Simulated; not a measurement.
# Formation energy and levels of the substitutional impurity Ti_Zr in ZrO2 (Pca2_1)

Aim: at which Fermi levels does Ti_Zr in ZrO2 (Pca2_1) change its charge? The model is a cell of 96 host atoms with 1 Zr taken out and 1 Ti put in.

Method: place-levels on PBEsol runs: charge-transition levels and formation energies with image-charge correction and potential alignment at the atomic sites; PAW set soft_1.

## (1) Set-up

The cell holds 96 atoms: 31 Zr, 64 O and 1 Ti. Its edges and angles: a = 10.514 Å, b = 11.386 Å, c = 10.141 Å, α = 90.0°, β = 90.0°, γ = 62.5°. It derives from ZrO2 (space group Pca2_1). Nearest the centre at fractional (0.551, 0.366, 0.624): Ti79 at 0.00 Å, O93 at 2.03 Å, O87 at 2.13 Å, O95 at 2.13 Å, O42 at 2.15 Å, O36 at 2.15 Å, O92 at 2.24 Å, O34 at 2.25 Å.

The host's dielectric constants go in as inputs: (5.41, 5.73, 5.43) for the electrons alone, (22.67, 29.02, 27.41) with the ions, computed on the host (DFPT, PBEsol).

The cell's shortest repeat is 10.1 Å.

## (2) What was run first

Levels follow from differences of total energies between charge states, each relaxed by itself.

Each atom starts 0.05 Å or so off its site in a random direction. Forces are taken at one point at (¼, ¼, ¼). The cell holds 1 electron more than the neutral one, with a uniform background that keeps it neutral on the whole. The electron count is odd, so at least one spin is unpaired; this run locks the moment at 1 μB.

The sampling was tested on the host first: at the k-points planned (1x1x1 shifted 0.25 0.25 0.25) its energy lies 0.000 eV an atom from the dense-mesh value, under the bound of 0.02 eV set for this test; that bounds the host's error, not the defect's.

One of the inputs; charge, spin and start change from state to state.

Contents of qm1_M1.relax/input.yaml:

```yaml
crystal:
  lattice:
    - [10.51374464, 0.0, 0.0]
    - [5.25687232, 10.1001496, 0.0]
    - [0.0, 0.0, 10.14110943]
  atoms:
    - { symbol: Zr, position: [0.08243083, 0.86641349, 0.37366261] }
    - { symbol: Zr, position: [0.33243083, 0.36641349, 0.37366261] }
[... 1 atom line left out ...]
    - { symbol: Zr, position: [0.44884432, 0.63358651, 0.37366261] }
[... 7 atom lines left out ...]
    - { symbol: O, position: [0.45105873, 0.46502243, 0.30429929] }
[... 13 atom lines left out ...]
    - { symbol: Zr, position: [0.33243083, 0.36641349, 0.87366261] }
[... 1 atom line left out ...]
    - { symbol: Zr, position: [0.44884432, 0.63358651, 0.87366261] }
[... 1 atom line left out ...]
    - { symbol: Zr, position: [0.41756917, 0.13358651, 0.62366261] }
[... 3 atom lines left out ...]
    - { symbol: O, position: [0.5004575, 0.23094175, 0.75003859] }
[... 1 atom line left out ...]
    - { symbol: O, position: [0.45105873, 0.46502243, 0.80429929] }
[... 5 atom lines left out ...]
    - { symbol: O, position: [0.33391885, 0.46502243, 0.55429929] }
[... 8 atom lines left out ...]
    - { symbol: Zr, position: [0.69884432, 0.13358651, 0.37366261] }
[... 23 atom lines left out ...]
    - { symbol: Zr, position: [0.69884432, 0.13358651, 0.87366261] }
[... 2 atom lines left out ...]
    - { symbol: Zr, position: [0.91756917, 0.13358651, 0.62366261] }
    - { symbol: Ti, position: [0.55115568, 0.36641349, 0.62366261], spin: 1.0 }
[... 5 atom lines left out ...]
    - { symbol: O, position: [0.66608115, 0.53497757, 0.80429929] }
[... 1 atom line left out ...]
    - { symbol: O, position: [0.73139925, 0.26905825, 0.75003859] }
[... 2 atom lines left out ...]
    - { symbol: O, position: [0.83391885, 0.46502243, 0.55429929] }
[... 1 atom line left out ...]
    - { symbol: O, position: [0.7495425, 0.26905825, 0.50003859] }
    - { symbol: O, position: [0.54894127, 0.53497757, 0.55429929] }
    - { symbol: O, position: [0.79894127, 0.03497757, 0.55429929] }
    - { symbol: O, position: [0.51860075, 0.23094175, 0.50003859] }
    - { symbol: O, position: [0.76860075, 0.73094175, 0.50003859] }
  host:
    repeats: [2, 1, 2]
    atoms:
      - { symbol: Zr, position: [0.16486166, 0.86641349, 0.74732522] }
      - { symbol: Zr, position: [0.66486166, 0.36641349, 0.74732522] }
      # ... 22 more atoms of the perfect host
total_charge: -1
basis:
  ecutwfc: 420
  xc_grid: 2
hamiltonian:
  xc: pbesol
  pseudopotentials: { kind: paw, paw: { folder: soft_1 }, xc_functional: pbe }
kpoints:
  mp_grid: { grid: [1, 1, 1], shift: [0.25, 0.25, 0.25] }
magnetization:
  spin_polarized: true
  initial_magnetization: 1
  spin_locking: { lock_magnetization: hard }
scf:
  occupations: { method: fixed }
  max_iter: 80
output:
  forces: true
  charged_corrections:
    epsilon: [5.41, 5.73, 5.43]
    static_epsilon: [22.67, 29.02, 27.41]
    defect_position: [0.551156, 0.366413, 0.623663]
relax:
  f_tol: 0.02
  max_steps: 80
  random_displacement: { amplitude: 0.05, seed: 1676 }
checkpoint:
  write: "../qm1_M1.relax.run"
  compress: false
  write_wavefunctions: true
  write_every: 100000
```

Started as:

```bash
$ dft run input.yaml --threads 8 --pin off --max-ram 22609MiB --backend cpu --events-out ev --progress --plain --runs-dir out
```

The relaxed structure is kept and the sampling changed to a 2×2×2 shifted mesh.

The run of this state that the levels use, under PBEsol:

Contents of qm1_M1.point/input.yaml:

```yaml
crystal:
  checkpoint: "../qm1_M1.relax.run"
  host: checkpoint
total_charge: -1
basis:
  ecutwfc: 420
  xc_grid: 2
hamiltonian:
  xc: pbesol
  pseudopotentials: { kind: paw, paw: { folder: soft_1 }, xc_functional: pbe }
kpoints:
  mp_grid: { grid: [2, 2, 2], shift: [0.5, 0.5, 0.5] }
magnetization:
  spin_polarized: true
  initial_magnetization: 1
  spin_locking: { lock_magnetization: hard }
scf:
  occupations: { method: fermi_dirac, width: 0.01 }
  max_iter: 80
output:
  forces: true
  eigenvalues: true
  charged_corrections:
    epsilon: [5.41, 5.73, 5.43]
    static_epsilon: [22.67, 29.02, 27.41]
    defect_position: [0.551156, 0.366413, 0.623663]
  eigenstates: { localisation: true }
  populations: true
  efg: {}
  band_densities: [{ bands: [v1, v1] }, { bands: [c1, c1] }]
  write_density: true
  write_potential: true
  volumetric_format: npy
checkpoint:
  read: "../qm1_M1.relax.run"
  write: "../qm1_M1.point.run"
  compress: false
  write_wavefunctions: false
  write_every: 100000
```

Relaxations under PBEsol at one point at (¼, ¼, ¼); times on 8 threads of Arm Neoverse V2, shared host:

| charge | moment (μB) | occupations | outcome | steps | largest displacement against the far atoms (Å) | time |
| --- | --- | --- | --- | --- | --- | --- |
| −1 | 1 | fixed | converged | 6 | 0.07 | 5.8 min |
| 0 | 0 | fixed | converged | 8 | 0.17 | 2.3 min |

Single points under PBEsol at a 2×2×2 shifted mesh; times on 8 threads of Arm Neoverse V2, shared host:

| charge | moment (μB) | occupations | outcome | time |
| --- | --- | --- | --- | --- |
| −1 | 1 | fermi-dirac | converged | 5.2 min |
| 0 | 0 | fermi-dirac | converged | 2 min |

Distances (Å) from Ti79 to the nearest atoms after relaxation with PBEsol:

| charge | moment (μB) | 1. | 2. | 3. | 4. | 5. | 6. |
| --- | --- | --- | --- | --- | --- | --- | --- |
| −1 | 1 | O 1.99 | O 2.07 | O 2.08 | O 2.11 | O 2.15 | O 2.19 |
| 0 | 0 | O 1.86 | O 2.00 | O 2.03 | O 2.04 | O 2.05 | O 2.25 |

## (3) place-levels, PBEsol

A charged cell interacts with its images and the background, and its potential has another zero than the host's. place-levels removes the first by a point-charge model, screened by the static dielectric constant since the ions have relaxed around the charge, and the second by comparing potentials at atoms far from the defect.

The host is a run of the defect-free crystal in the same cutoffs, grids and k-points, so that basis and sampling errors cancel in part in the differences. Its band edges come from a run of the primitive cell that searches the zone for them. The host is run in a cell of 24 atoms on a matching mesh. Chemical potentials are energies per atom of Zr (hcp) and Ti (hcp), run with the same functional and cutoff.

Contents of levels.point.yaml:

```yaml
host:
  run: host.point.run
  levels_from: { run: edges.point.run }
states: [qm1_M1.point.run, q0.point.run]
geometry_from:
  qm1_M1.point.run: qm1_M1.relax.run
  q0.point.run: q0.relax.run
  host.point.run: host.relax.run
chemical_potentials:
  Zr:
    energy: -4128.657741
    dataset: "<sha256 of the dataset>"
  Ti:
    energy: -2473.899945
    dataset: <sha256 of the dataset>
epsilon: [5.41, 5.73, 5.43]
static_epsilon: [22.67, 29.02, 27.41]
vertical:
  - { from: qm1_M1.point.run, to: qm1_M1.point_neutral.run }
```

Started as:

```bash
$ dft place-levels levels.point.yaml -- --threads 8 --pin off --max-ram 22609MiB
```

Numbers of over 12 decimals in the logs are rounded to 6 here.

Output:

```text
(0/-1) 3.238 eV above the valence edge, 0.625 eV under the conduction edge
formation energy of charge 0: +1.642 eV with the Fermi level at the valence edge
formation energy of charge -1: +4.880 eV with the Fermi level at the valence edge
vertical -1 to 0: no energy, since no alignment is typed
  the change from vertical[0].from (qm1_M1.point.run) to vertical[0].to (qm1_M1.point_neutral.run): by its potential at epsilon [5.41, 5.73, 5.43] it stands at 0.528 0.396 0.616, with an rms radius of about 2.2 Å (1.1 1.3 1.3 Å across the planes of the cell's [...]
  edges by pbesol of host.levels_from (edges.point.run), its mesh sampled to repeats of 26.28 Å (the valence edge +0.123 eV and the conduction edge -0.031 eV from those of the host's own run), gap 3.863 eV; the host is sampled to repeats of 22.77 Å
  the defect's cells are sampled to repeats of 22.77 Å, like sampling
  charge 0: +0.000 eV for its dipole among its images, +0.009 omitted
  charge -1: -166513.2728 eV with its correction of +0.161 eV, at epsilon [22.67, 29.02, 27.41], aligned at sites: -0.0848 eV, mean over 48 atomic sites at or beyond 5.07 Å from the defect at [0.5512, 0.3664, 0.6237], with +0.000000 for the charge's moments [...]
  of states[1] (q0.point.run): its displacements don't fall off away from the defect: farther atoms stand 0.011 Å off the host's places. [...]
```

The job ended after 0.26 s (8 threads of Arm Neoverse V2, shared host).

Under PBEsol the gap is 3.86 eV, (0/−1) 3.24 eV.

Levels between the charges placed, in eV above the valence top:

|  | gap (eV) | (0/−1) |
| --- | --- | --- |
| PBEsol | 3.86 | 3.24 |

Corrections by state:

| charge | moment (μB) | image terms and alignment (eV) | band filling (eV) | ε used | over the lowest of its charge, as the program ranks them, band filling apart (eV) |
| --- | --- | --- | --- | --- | --- |
| 0 | 0.0 | 0.000 | - | - | 0.000 |
| −1 | 1.0 | 0.161 | - | principal values (22.67, 27.41, 29.02) | 0.000 |

The charged structures listed were also run neutral, and place-levels reads from each pair, by the potential or the spins, how wide the charge is by which they differ; that can be the carrier of either run.

| charge | rms radius (Å) | spread where it is widest against the cell (Å) | wide from (Å) | reading |
| --- | --- | --- | --- | --- |
| −1 | 2.2 | 1.34 | 1.76 | narrow |

The neutral runs of these pairs need not share the spin of the lowest neutral state, and very wide values only mean spread over the cell.

From the program's caveats on the states, each cut to its opening words:

- charge 0: its displacements don't fall off away from the defect: farther atoms stand 0.011 Å off the host's places

Chemical potentials of the elements' reference phases, run alike. Formation energies (elemental references), with the Fermi level at the valence top and at the conduction bottom (gap 3.86 eV):

| charge | at valence top (eV) | at conduction bottom (eV) | correction included (eV) |
| --- | --- | --- | --- |
| 0 | 1.64 | 1.64 | 0.00 |
| −1 | 4.88 | 1.02 | 0.16 |

(Fermi level (eV), lowest formation energy (eV)): (0.00, 1.64), (0.35, 1.64), (0.70, 1.64), (1.05, 1.64), (1.40, 1.64), (1.75, 1.64), (2.11, 1.64), (2.46, 1.64), (2.81, 1.64), (3.16, 1.64), (3.51, 1.37), (3.86, 1.02)

## (4) Effect of the sampling

The relaxations' own energies give the levels at their sampling, for comparison.

Contents of levels.relax_mesh.yaml:

```yaml
host:
  run: host.relax.run
  levels_from: { run: edges.relax.run }
states: [qm1_M1.relax.run, q0.relax.run]
chemical_potentials:
  Zr:
    energy: -4128.657741
    dataset: "<sha256 of the dataset>"
  Ti:
    energy: -2473.899945
    dataset: <sha256 of the dataset>
```

Started as:

```bash
$ dft place-levels levels.relax_mesh.yaml -- --threads 8 --pin off --max-ram 22609MiB
```

Output:

```text
(0/-1) 3.242 eV above the valence edge, 0.620 eV under the conduction edge
formation energy of charge 0: +1.640 eV with the Fermi level at the valence edge
formation energy of charge -1: +4.882 eV with the Fermi level at the valence edge
  edges by pbesol of host.levels_from (edges.relax.run), its mesh sampled to repeats of 26.28 Å (the valence edge +0.122 eV and the conduction edge -0.041 eV from those of the host's own run), gap 3.863 eV; the host is sampled to repeats of 11.39 Å
[... the lines on each state left out ...]
```

The job ended after 0.11 s (8 threads).

Levels between neighbouring charges, in eV above the valence top:

|  | gap (eV) | (0/−1) |
| --- | --- | --- |
| one point at (¼, ¼, ¼) | 3.86 | 3.24 |
| a 2×2×2 shifted mesh | 3.86 | 3.24 |

Going from one point at (¼, ¼, ¼) to a 2×2×2 shifted mesh moves the levels that carry no band-filling term by up to 0.00 eV and formation energies against the elements by up to 0.00 eV.

## (5) Placing the levels, r2SCAN

r2SCAN on the same structure is run to see how far the result rests on the functional, though not on the errors that semilocal functionals share; the sampling changes too, to one point at (¼, ¼, ¼), so differences hold both changes.

Contents of qm1_M1.r2scan/input.yaml:

```yaml
crystal:
  checkpoint: "../qm1_M1.relax.run"
  host: checkpoint
total_charge: -1
basis:
  ecutwfc: 500
  xc_grid: 2
hamiltonian:
  xc: r2scan
  pseudopotentials: { kind: paw, paw: { folder: soft_1 } }
kpoints:
  mp_grid: { grid: [1, 1, 1], shift: [0.25, 0.25, 0.25] }
magnetization:
  spin_polarized: true
  initial_magnetization: 1
  spin_locking: { lock_magnetization: hard }
scf:
  occupations: { method: fermi_dirac, width: 0.01 }
  max_iter: 80
output:
  forces: true
  eigenvalues: true
  charged_corrections:
    epsilon: [5.41, 5.73, 5.43]
    static_epsilon: [22.67, 29.02, 27.41]
    defect_position: [0.551156, 0.366413, 0.623663]
checkpoint:
  write: "../qm1_M1.r2scan.run"
  compress: false
  write_wavefunctions: false
  write_every: 100000
```

Elapsed: 2.1 min, on 8 threads; peak memory 6.4 GiB; 16 min of CPU time.

Contents of levels.r2scan.yaml:

```yaml
host:
  run: host.r2scan.run
  levels_from: { run: edges.r2scan.run }
states: [qm1_M1.r2scan.run, q0.r2scan.run]
geometry_from:
  qm1_M1.r2scan.run: qm1_M1.relax.run
  q0.r2scan.run: q0.relax.run
  host.r2scan.run: host.relax.run
chemical_potentials:
  Zr:
    energy: -4195.051571
    dataset: "<sha256 of the dataset>"
  Ti:
    energy: -2504.373567
    dataset: <sha256 of the dataset>
```

Started as:

```bash
$ dft place-levels levels.r2scan.yaml -- --threads 8 --pin off --max-ram 22609MiB
```

Output:

```text
(0/-1) 3.352 eV above the valence edge, 1.088 eV under the conduction edge
formation energy of charge 0: +1.670 eV with the Fermi level at the valence edge
formation energy of charge -1: +5.022 eV with the Fermi level at the valence edge
  edges by r2scan of host.levels_from (edges.r2scan.run), its mesh sampled to repeats of 26.28 Å (the valence edge +0.119 eV and the conduction edge -0.039 eV from those of the host's own run), gap 4.440 eV; the host is sampled to repeats of 11.39 Å
[... the lines on each state left out ...]
```

It took 0.17 s on 8 threads.

Under r2SCAN the gap is 4.44 eV, (0/−1) 3.35 eV.

## (6) Side by side

Levels between neighbouring charges, in eV above each run's own valence top:

|  | gap (eV) | (0/−1) | CPU time a state at this stage (restarts are quicker than cold starts) |
| --- | --- | --- | --- |
| PBEsol, 2×2×2 shifted mesh | 3.86 | 3.24 | 26 min |
| r2SCAN on PBEsol structures, (¼, ¼, ¼) | 4.44 | 3.35 | 11 min |

## (7) Results

| Quantity | Value |
| --- | --- |
| gap of the host | 3.86 eV (PBEsol) |
| level (0/minus 1) | 3.24 eV above the valence top |
| lowest of the charges placed, just above the valence top (0.02 eV) | 0 |
| lowest of the charges placed, just below the conduction bottom (0.02 eV) | −1 |
| lowest formation energy at mid-gap of the charges run, elemental references | 1.64 eV |

**Reading.** Of the charges placed (−1 and 0), the lowest changes at 3.24 eV (0/−1) above the valence top, in a gap of 3.86 eV. Charges above 0 and below −1 were not placed, so these runs say nothing of levels that involve them. States placed: 0 at 0 μB; −1 at 1 μB. Other spin states or structures, where not listed, weren't placed. Ti is taken at its element; compounds, which aren't counted here, bound the chemical potentials and would shift these formation energies. Going from one point at (¼, ¼, ¼) to a 2×2×2 shifted mesh moves the levels that carry no band-filling term by up to 0.00 eV and formation energies against the elements by up to 0.00 eV. Limits: PBEsol makes the gap too small and tends to spread out bound carriers; where a gas molecule sets a chemical potential or the host's formation energy, its binding is uncorrected.

[Logs are printed without paths, hosts, clocks, repeated set-up lines and the standing remarks that a program may print on its own settings, such as how far it seeks lower states.]

[Hosts, paths, dates, database ids (printed as entryN), source tags and the programs' standing remarks are cut or masked in the printed files.]

[Where a table of states has a column of steps, it counts the stored structures, which are thinned; the runs took as many ionic steps or more.]

[A defect's name tells the site on which it was built; relaxed atoms can leave that site.]

[For some hosts the program warned that the k-mesh of the response run may be too coarse for force constants and the static dielectric constant; such warnings are not shown here.]
